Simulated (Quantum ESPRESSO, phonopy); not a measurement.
## ZnS: zero-point energy against volume, fitted and tested on a withheld row

The database entry behind the starting cell differs from later determinations by our own check (about 0.1 % short), so it need not match the best structure at ambient conditions.

System: ZnS, 1 Zn and 1 S in the cell, space group F-43m. From the study “ZnS (F-43m): a volume series of phonon spectra”.

Method: DFT LDA, scalar-relativistic, plane waves, GBRV ultrasoft pseudopotentials (Quantum ESPRESSO 7.5). Settings shared by all rows: cutoff 45 Ry. The q-mesh is coarse, and the expansion can converge slowly with it. The printed pressures lie 0.34 GPa below −dE/dV of the same runs on average, in a series that spans 7.4 GPa: energy and stress disagree, as they do when the basis is incomplete, so the pressures are not converged.

Computed values, one withheld:

| volume (Å³/atom) | zero-point energy (meV/atom) |
| --- | --- |
| 17.973 | 42.730 |
| 18.251 | 41.950 |
| 18.529 | 41.180 |
| 18.807 | 40.430 |
| 19.085 | ? |
| 19.363 | 38.955 |
| 19.641 | 38.240 |

Fit the rows given and predict the zero-point energy at volume = 19.085 Å³/atom.

**Law.** The zero-point energy is half the sum of ħω, so with a mean Grüneisen parameter its logarithm is a straight line in u = ln(V/18.807). In symbols, ln E_zp = c0 + c1 u, with zero-point energy in meV/atom.

**Fit.** Least squares on 6 rows: the means are -0.00295583 for u and 3.70255 for ln E_zp; the sums about the means are Sxx = 0.00585887 and Sxy = -0.00733802. So c1 = Sxy/Sxx = -1.25246 and c0 = 3.70255 − c1 × (-0.00295583) = 3.69885.

| volume (Å³/atom) | u | ln E_zp | computed | fit | computed − fit |
| --- | --- | --- | --- | --- | --- |
| 17.973 | -0.045359 | 3.7549 | 42.730 | 42.7624 | -0.0324 |
| 18.251 | -0.030009 | 3.7365 | 41.950 | 41.9482 | 0.0018 |
| 18.529 | -0.014892 | 3.7180 | 41.180 | 41.1614 | 0.0186 |
| 18.807 | 0 | 3.6996 | 40.430 | 40.4008 | 0.0292 |
| 19.363 | 0.029135 | 3.6624 | 38.955 | 38.9531 | 0.0019 |
| 19.641 | 0.04339 | 3.6439 | 38.240 | 38.2639 | -0.0239 |

The slope gives a mean γ = −c1 = 1.25, weighted by frequency.

**Prediction.** At volume = 19.085 Å³/atom, u = 0.014674, the fit gives ln E_zp = 3.6805, so the law predicts 39.6651 meV/atom. The computed value is 39.680 meV/atom, 0.0149 above the prediction (under 0.1 % of it). The row lies between fitted rows, so this is an interpolation.

Measured cost of this study's runs, whether or not they are used above (LDA, ZnS, cutoff 45 Ry), on shared hosts:

| program | run | atoms | k-mesh | supercell | hardware | runs | wall time |
| --- | --- | --- | --- | --- | --- | --- | --- |
| Quantum ESPRESSO's pw.x | SCF | 2 | 6×6×6 | – | 8 MPI ranks of Arm Neoverse N1 | 1 | 2.7 s |
| Quantum ESPRESSO's pw.x | cell relaxation | 2 | 10×10×10 | – | 8 MPI ranks of Arm Neoverse N1 | 1 | 23 s |
| Quantum ESPRESSO's pw.x | SCF | 2 | 12×12×12 | – | 8 MPI ranks of Arm Neoverse N1 | 7 | 7.4 to 8.7 s each |
| Quantum ESPRESSO's ph.x | phonons by linear response | 2 | 12×12×12 | – | 8 MPI ranks of Arm Neoverse N1 | 7 | 3 to 3.7 min each |
| Quantum ESPRESSO's pw.x | SCF | 16 in the unit cell | 4×4×4 | 2×2×2 | 4 MPI ranks of Arm Neoverse N1 | 5 | 9.1 to 9.8 min each |
| Quantum ESPRESSO's pw.x | SCF | 16 in the unit cell | 3×3×3 | 2×2×2 | 4 MPI ranks of Arm Neoverse N1 | 3 | 4.9 to 5.5 min each |

Each time is that of one step. Some steps read the files of earlier runs, which need not all be listed here.

[Hosts, paths, dates, database ids (printed as entryN), source tags and the programs' standing remarks are cut or masked in the printed files.]

[A step with changed settings may run another functional than the one named; its input shows which.]
